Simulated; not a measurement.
# The (100) face of CsCl-type MgRh (slab Mg4Rh5): surface electronic structure, part 2 of 2

Aim: the bands that angle-resolved photoemission would see on the (100) face of CsCl-type MgRh (slab Mg4Rh5), and the vacuum level.

DFT, PBEsol, plane-wave PAW, default files, scalar-relativistic.

So far: The structure; Bands by layer.

### 2. Bands by layer (continued)

Share of each shell in the spectrum's area (%), by photon energy:

```tsv
shell	21.2 eV	100 eV	250 eV	1486.7 eV	5414.7 eV
Rh 5s	0.1	7.2	1.4	2.1	12.4
Rh 4d	98.7	81.4	96.9	96.6	84.3
Mg 3s	1.0	10.5	1.6	1.2	3.0
```

Regions along c: top from 17.0 to 23.2 Å, middle from 11.0 to 15.4 Å.

States with weight above 0.08 nearest the zero at M of the zone, within the window kept, -6.9 to 2.0 eV (levels that the program groups as degenerate share a row):

```tsv
E (eV)	weight, total	weight, top	weight, middle
-0.97	1.00	0.28	0.42
-0.96	2.00	0.47	0.40
0.10	1.00	0.31	0.10
0.59	1.00	0.01	0.05
0.60	1.00	0.01	0.00
0.66	1.00	0.19	0.24
0.70	1.00	0.00	0.95
0.89	1.00	0.50	0.00
0.89	1.00	0.50	0.00
1.22	2.00	0.27	0.91
```

States with weight above 0.08 nearest the zero at Γ of the zone, within the window kept, -6.9 to 2.0 eV (levels that the program groups as degenerate share a row):

```tsv
E (eV)	weight, total	weight, top	weight, middle
-0.62	2.00	0.34	1.16
-0.27	1.00	0.02	0.12
-0.25	1.00	0.02	0.01
-0.17	2.00	0.77	0.03
-0.11	1.00	0.00	0.88
-0.09	2.00	0.59	0.26
0.14	1.00	0.49	0.00
0.14	1.00	0.49	0.00
0.43	1.00	0.43	0.04
0.47	1.00	0.45	0.03
```

States with weight above 0.08 nearest the zero at X of the zone, within the window kept, -6.9 to 2.0 eV (levels that the program groups as degenerate share a row):

```tsv
E (eV)	weight, total	weight, top	weight, middle
-0.89	1.00	0.32	0.10
-0.79	1.00	0.49	0.00
-0.79	1.00	0.49	0.00
-0.51	1.00	0.24	0.32
-0.47	1.00	0.17	0.58
-0.47	1.00	0.21	0.20
-0.04	1.00	0.38	0.01
0.04	1.00	0.29	0.13
0.19	1.00	0.11	0.49
0.57	1.00	0.20	0.21
```

The largest force component on a free atom is 0.036 eV/Å, a little over the usual target of 0.03 eV/Å. At the Fermi level the DOS is 10.07 states/eV a cell, and on the broadened curves Rh 4d holds 88 % of the total there.

### 3. A slab without images along the normal

Cutting the Coulomb interaction along the normal removes the images by another route.

Contents of input.yaml:

```yaml
crystal:
  lattice:
    - [3.0992, 0.0, 0.0]
    - [0.0, 3.0992, 0.0]
    - [0.0, 0.0, 26.3968]
  atoms:
    - { symbol: Rh, position: [0.5, 0.5, 0.7269976179] }
    - { symbol: Mg, position: [1.0, 1.0, 0.6738499702] }
    - { symbol: Rh, position: [0.5, 0.5, 0.6166965881] }
    - { symbol: Mg, position: [1.0, 1.0, 0.558704085] }
    - { symbol: Rh, position: [0.5, 0.5, 0.5] }
    - { symbol: Mg, position: [1.0, 1.0, 0.441295915] }
    - { symbol: Rh, position: [0.5, 0.5, 0.3833034119] }
    - { symbol: Mg, position: [1.0, 1.0, 0.3261500298] }
    - { symbol: Rh, position: [0.5, 0.5, 0.2730023821] }
  periodic: [true, true, false]
kpoints:
  mp_grid: { grid: [12, 12, 1] }
scf:
  occupations: { method: fermi_dirac, width: 0.05 }
  n_extra_bands: 9
hamiltonian:
  xc: pbesol
  pseudopotentials: { kind: paw }
output:
  forces: true
  write_potential: true
  volumetric_format: []
  dos:
    projected: true
    de: 0.05
    e_range: [-30, 12]
    method: { smearing: { sigma: 0.15, scheme: gaussian } }
```

Command:

```sh
dft run input.yaml --threads 8 --pin off --max-ram 20480MiB --backend cpu --events-out ev --progress --plain --runs-dir out
```

Numbers of over 12 decimals in the logs are rounded to 6 here.

The program printed:

```text
Warning: crystal.periodic: the lattice vector that does not repeat stood 0.000° off the slab's normal, 26.397 Å along it as the deck builds it. The run solves the slab on a vector along the normal, 47.768 Å long, with every atom where it was (on the deck's vector they left 14.41 Å outside them, and the widest stretch free of ions among them is 1.55 Å). A fractional position that the run reports is one of the run's ce [...]
crystal.periodic: the lattice vector that does not repeat stood 0.000° off the slab's normal, 26.397 Å along it as the deck builds it. The run solves the slab on a vector along the normal, 47.768 Å long, with every atom where it was (on the deck's vector they left 14.41 Å outside them, and the widest stretch free of ions among them is 1.55 Å). A fractional position that the run reports is one of the run's cell, which [...]
[...]
Crystal: 9 atoms, lattice volume = 458.814 Å³
Basis set: ecut = 420 eV, 9023 PW (Γ), exchange–correlation on 48×48×640 points (8 copies of the dense FFT grid, shifted against one another)
Bands: 72, of which v1, the nominal top of the filled ones, is band 63 counted from 1 (62 counted from 0)
Symmetry: 16 space group operations
[...]
k-points: 28 of 144
[...]
SCF iter   1: F=—  HF=-39341.356101 eV  |F-HF|=—  |Δ(HF+E_count)|=         —  Δρ=5.67e-3  dr2=1.38e-1  ethr=1.77e-3  ⟨swp⟩=16.9  Hψ=13833  notcnv=0  defer=21
[...]
SCF iter   9: F=-39341.331620 eV  HF=-39341.331620 eV  |F-HF|=3.12e-8  |Δ(HF+E_count)|=   4.43e-7  Δρ=1.93e-6  dr2=2.27e-8  ethr=8.00e-11  ⟨swp⟩=26.1  Hψ=20437  notcnv=0
SCF 1 converged in 9 iterations: F = -39341.331620 eV  dr2 = 2.27e-8
[...]
SCF converged after 9 iterations
Free energy (F): -39341.331620 eV
[...]
Internal energy: -39341.249159 eV  (E = F + TS)
E sigma→0 (E₀):  -39341.290390 eV
Entropy (-TS):   -0.082461 eV (-9.162 meV/atom)
Fermi energy:    -4.549267 eV
[...]
--- Forces (eV/Å), atoms counted from 1 ---
  atom   1  Rh     0.00000000     0.00000000    -0.03605847
  atom   2  Mg     0.00000000     0.00000000     0.03250863
  atom   3  Rh     0.00000000     0.00000000     0.02786341
  atom   4  Mg    -0.00000000     0.00000000    -0.14833592
  atom   5  Rh     0.00000000     0.00000000     0.00000000
  atom   6  Mg    -0.00000000     0.00000000     0.14833592
  atom   7  Rh     0.00000000     0.00000000    -0.02786341
  atom   8  Mg     0.00000000    -0.00000000    -0.03250863
  atom   9  Rh     0.00000000     0.00000000     0.03605847
  max |Σ_I F_I| component: 2.98e-27 eV/Å
--- Band table (eV; the first three rows and the last of 28) ---
  k-point 0: bands = [... 59 lower, -4.7184, -4.6620, -4.6342, -4.6342, -4.4140, -4.4137, -4.1200, -4.0809, ... 5 higher]
  k-point 1: bands = [... 59 lower, -4.7425, -4.7413, -4.7093, -4.6264, -4.4837, -4.4836, -3.9808, -3.9073, ... 5 higher]
  k-point 2: bands = [... 59 lower, -4.9644, -4.9520, -4.7005, -4.6733, -4.6544, -4.5987, -3.7241, -3.5291, ... 5 higher]
  k-point 27: bands = [... 59 lower, -3.6584, -3.6583, -3.3256, -3.3256, -2.3389, -2.3389, -1.1663, -1.1663, ... 5 higher]
  the weakly bound empty levels are not read free of the cell's end (no_gap_told)
```

Run time: 14 s. Hardware: 8 threads of Arm Neoverse V1, shared host; peak memory 1.9 GiB; 1.7 min of CPU time.

Numbers from this step:

| Property | Result |
| --- | --- |
| Fermi energy | -4.549 eV |

The planar mean, electrostatic potential oscillates, so the rows of the table below give means over windows of 2 Å about each position, cut where the curve ends. Its maxima inside the range that stand out by 2 % of the span (Å: eV): 8.1: -5.35, 9.3: -4.20, 11.0: -3.89, 12.2: -3.69, 14.0: -3.79, 15.4: -3.85, 17.2: -4.17, 18.4: -5.38. Its minima: 7.2: -15.2, 8.7: -9.22, 10.2: -15.6, 11.6: -9.23, 13.1: -15.4, 14.8: -9.21, 16.3: -15.7, 17.8: -9.28, 19.1: -15.3.

From the Fermi level. The planar mean, electrostatic potential by z; means over each step:

```tsv
z (Å)	planar mean, electrostatic potential (eV)
0	4.55
2	4.55
4	4.53
6	0.222
8	-9.66
10	-9.56
12	-7.19
14	-9.07
16	-9.66
18	-7.72
20	-3.57
22	4.50
24	4.55
26	4.55
28	4.55
30	4.55
32	4.55
34	4.55
36	4.55
38	4.55
40	4.55
42	4.55
44	4.55
46	4.55
```

Side by side:

```tsv
quantity	this run	base run	difference
work function, lower face (eV)	4.5493	4.5492	1.0e-4
```

The work function move by 0.00 eV at most against the base run, so this change doesn't matter for them.

### 4. Other settings: scf.mixing.preconditioner = "ldos"

This step: DFT, PBEsol, plane-wave PAW, default files, scalar-relativistic; changed: scf.mixing.preconditioner = "ldos".

Some settings are changed to see whether the read-outs move.

Changes to input.yaml since step 3:

```diff
@@ -15,3 +15,2 @@
     - { symbol: Rh, position: [0.5, 0.5, 0.2730023821] }
-  periodic: [true, true, false]
 kpoints:
@@ -21,2 +20,3 @@
   n_extra_bands: 9
+  mixing: { preconditioner: ldos }
 hamiltonian:
```

The program printed:

```text
[...]
Crystal: 9 atoms, lattice volume = 253.542 Å³
Basis set: ecut = 420 eV, 4977 PW (Γ), exchange–correlation on 48×48×360 points (8 copies of the dense FFT grid, shifted against one another)
Bands: 72, of which v1, the nominal top of the filled ones, is band 63 counted from 1 (62 counted from 0)
Symmetry: 16 space group operations
[...]
k-points: 28 of 144
[...]
SCF iter   1: F=—  HF=-39341.357562 eV  |F-HF|=—  |Δ(HF+E_count)|=         —  Δρ=7.61e-3  dr2=1.31e-1  ethr=1.77e-3  ⟨swp⟩=8.2  Hψ=7892  notcnv=0  defer=16
[...]
SCF iter   9: F=-39341.331631 eV  HF=-39341.331631 eV  |F-HF|=4.57e-8  |Δ(HF+E_count)|=   2.05e-7  Δρ=1.89e-6  dr2=1.05e-8  ethr=8.00e-11  ⟨swp⟩=17.8  Hψ=16230  notcnv=0
SCF 1 converged in 9 iterations: F = -39341.331631 eV  dr2 = 1.05e-8
[...]
SCF converged after 9 iterations
Free energy (F): -39341.331631 eV
[...]
Internal energy: -39341.249170 eV  (E = F + TS)
E sigma→0 (E₀):  -39341.290401 eV
Entropy (-TS):   -0.082461 eV (-9.162 meV/atom)
Fermi energy:    5.477664 eV
[...]
--- Forces (eV/Å), atoms counted from 1 ---
  atom   1  Rh    -0.00000000     0.00000000    -0.03604248
  atom   2  Mg     0.00000000     0.00000000     0.03251889
  atom   3  Rh     0.00000000     0.00000000     0.02785224
  atom   4  Mg     0.00000000     0.00000000    -0.14832865
  atom   5  Rh     0.00000000     0.00000000     0.00000000
  atom   6  Mg     0.00000000     0.00000000     0.14832865
  atom   7  Rh     0.00000000     0.00000000    -0.02785224
  atom   8  Mg     0.00000000     0.00000000    -0.03251889
  atom   9  Rh    -0.00000000     0.00000000     0.03604248
  max |Σ_I F_I| component: 1.39e-17 eV/Å
--- Band table (eV; the first three rows and the last of 28) ---
  k-point 0: bands = [... 59 lower, 5.3085, 5.3650, 5.3927, 5.3927, 5.6129, 5.6132, 5.9068, 5.9461, ... 5 higher]
  k-point 1: bands = [... 59 lower, 5.2844, 5.2857, 5.3177, 5.4005, 5.5432, 5.5434, 6.0461, 6.1197, ... 5 higher]
  k-point 2: bands = [... 59 lower, 5.0626, 5.0750, 5.3265, 5.3536, 5.3725, 5.4282, 6.3028, 6.4979, ... 5 higher]
  k-point 27: bands = [... 59 lower, 6.3686, 6.3686, 6.7013, 6.7013, 7.6881, 7.6881, 8.8606, 8.8606, ... 5 higher]
```

It took 7.8 s on 8 threads; peak memory 1.2 GiB; 50 s of CPU time.

Numbers from this step:

```
Fermi energy : 5.478 eV
```

The DOS has structure finer than the step of the table below, so its rows give means over 0.5 eV, whole bins alone (the curve runs from -8.72 to 3.67 eV). Peaks (eV: height): total -3.62: 7.92, -2.52: 18.1, -1.02: 21.0; Rh 4d -3.62: 4.85, -2.52: 15.5, -1.02: 19.8; Rh 5s -3.92: 1.26, -2.52: 1.44, 1.98: 1.23, 2.98: 0.844; Mg 3s -5.83: 0.514, -3.73: 2.03, -2.73: 0.700, 0.47: 0.532; Rh 5p* -2.42: 0.324, 1.48: 0.471, 2.08: 0.844, 3.27: 0.846.

* holds the states left over by the projection beside any projected weight of its own, shared among the starred shells. The DOS by E, zero at the Fermi level; means over each step; values in states/eV/cell:

```tsv
E (eV)	total	Rh 4d	Rh 5s	Mg 3s	Rh 5p*	Mg 3p*
-7.5	3.1e-5	0	1.6e-5	1.5e-5	0	0
-7.0	0.103	1.6e-4	0.0540	0.0480	3.5e-4	8.1e-5
-6.5	0.469	0.00280	0.245	0.217	0.00288	5.1e-4
-6.0	0.777	0.0138	0.400	0.355	0.00728	0.00120
-5.5	0.943	0.0388	0.473	0.419	0.0112	0.00196
-5.0	1.39	0.113	0.671	0.587	0.0184	0.00373
-4.5	1.78	0.296	0.781	0.671	0.0249	0.00660
-4.0	4.12	1.72	1.13	1.21	0.0472	0.0182
-3.5	6.35	4.09	0.776	1.38	0.0674	0.0380
-3.0	6.26	4.93	0.678	0.490	0.0924	0.0657
-2.5	16.5	14.2	1.23	0.503	0.287	0.215
-2.0	11.0	10.1	0.459	0.133	0.220	0.169
-1.5	13.0	12.1	0.340	0.138	0.240	0.186
-1.0	19.0	17.9	0.613	0.228	0.182	0.138
-0.5	17.3	15.8	0.575	0.447	0.232	0.176
0.0	9.99	8.70	0.470	0.438	0.216	0.166
0.5	3.99	2.68	0.550	0.444	0.174	0.133
1.0	2.75	1.10	0.828	0.374	0.250	0.196
1.5	3.23	1.15	1.08	0.277	0.403	0.320
2.0	3.68	1.05	1.13	0.340	0.647	0.516
2.5	2.75	0.666	0.751	0.334	0.554	0.442
3.0	2.92	0.476	0.675	0.390	0.768	0.613
```

Maxima picked by a test of local sharpness, so broad peaks and shoulders can be missing; peaks within 0.45 eV of a curve's cut are left out. Valence peaks, by row:

```tsv
photon energy (eV)	binding energy (eV)	height (% of the maximum within 13 eV)	main shell	its share (%)
21.2	2.3	67.2	Rh 4d	99.43
21.2	0.9	100	Rh 4d	99.72
100	3.6	19.84	Rh 4d	53.27
100	2.25	66.03	Rh 4d	89.74
100	0.45	100	Rh 4d	95.11
1487	3.5	21.47	Rh 4d	90.99
1487	2.4	71.69	Rh 4d	97.52
1487	0.9	100	Rh 4d	98.92
5415	3.6	29.49	Rh 4d	66.09
5415	2.4	78.06	Rh 4d	87.67
5415	0.9	100	Rh 4d	94.21
8048	3.65	36.78	Rh 4d	49.15
8048	2.45	83.39	Rh 4d	77.64
8048	0.9	100	Rh 4d	89.24
```

Spectra as before, but with a recipe of its own (widths, and in some runs the light), which changes peak heights and what is resolved: Gaussian 0.35 eV, Lorentzian 0.05 eV plus 0.05 times the binding energy, linear light, analyser at 10°, emission 75° from the normal, Fermi edge at 300 K; some photon energies differ too.

The work function move by 0.00 eV at most against the base run, and the converged energy is the same to the last digits.

### 5. Outcome

* work function: 4.55 eV
* states held at the top: -0.04 eV at X (38 % on each face); 0.14 eV at Γ (49 % on each face); 0.14 eV at Γ (49 % on each face); -0.17 eV at Γ (39 % on each face)
* Rh 4d centre of the filled part above −10 eV, from the plotted curve, layer 1: -1.28 eV
* Rh 4d centre of the filled part above −10 eV, from the plotted curve, layer 3: -1.80 eV
* Rh 4d centre of the filled part above −10 eV, from the plotted curve, middle: -1.69 eV

The Fermi level of the (100) face of CsCl-type MgRh (slab Mg4Rh5) lies 4.55 eV below the vacuum. 15 levels of weight over 0.3 between −3.0 and 2.0 eV at the labelled points keep to the outer layers (over 36 % in the top region, under 6 % in the middle), as surface states do; of these the nearest to the zero is at -0.04 eV (X). In the main run, from 1486.7 eV towards hard X-rays the Rh 5s share grows by 10 points, as its cross section falls more slowly with photon energy than those of the shells it gains on. With Coulomb interaction cut along the normal, the work function stays within 0.02 eV. Small or evenly spaced maxima in the DOS and spectra can be ripples of the k-mesh or the slab's few quantum-well levels. The slab's own atoms span 12.0 Å, so bulk bands appear as a few quantum-well levels, and states of the two faces can mix.

[Logs are printed without paths, hosts, clocks, repeated set-up lines and the standing remarks that a program may print on its own settings, such as how far it seeks lower states.]

[Hosts, paths, dates, database ids (printed as entryN), source tags and the programs' standing remarks are cut or masked in the printed files.]

[Maps of the electrostatic potential energy from the program leave out the sawtooth potential of an applied field or a dipole correction, so their vacuum need not be flat; work functions include it.]
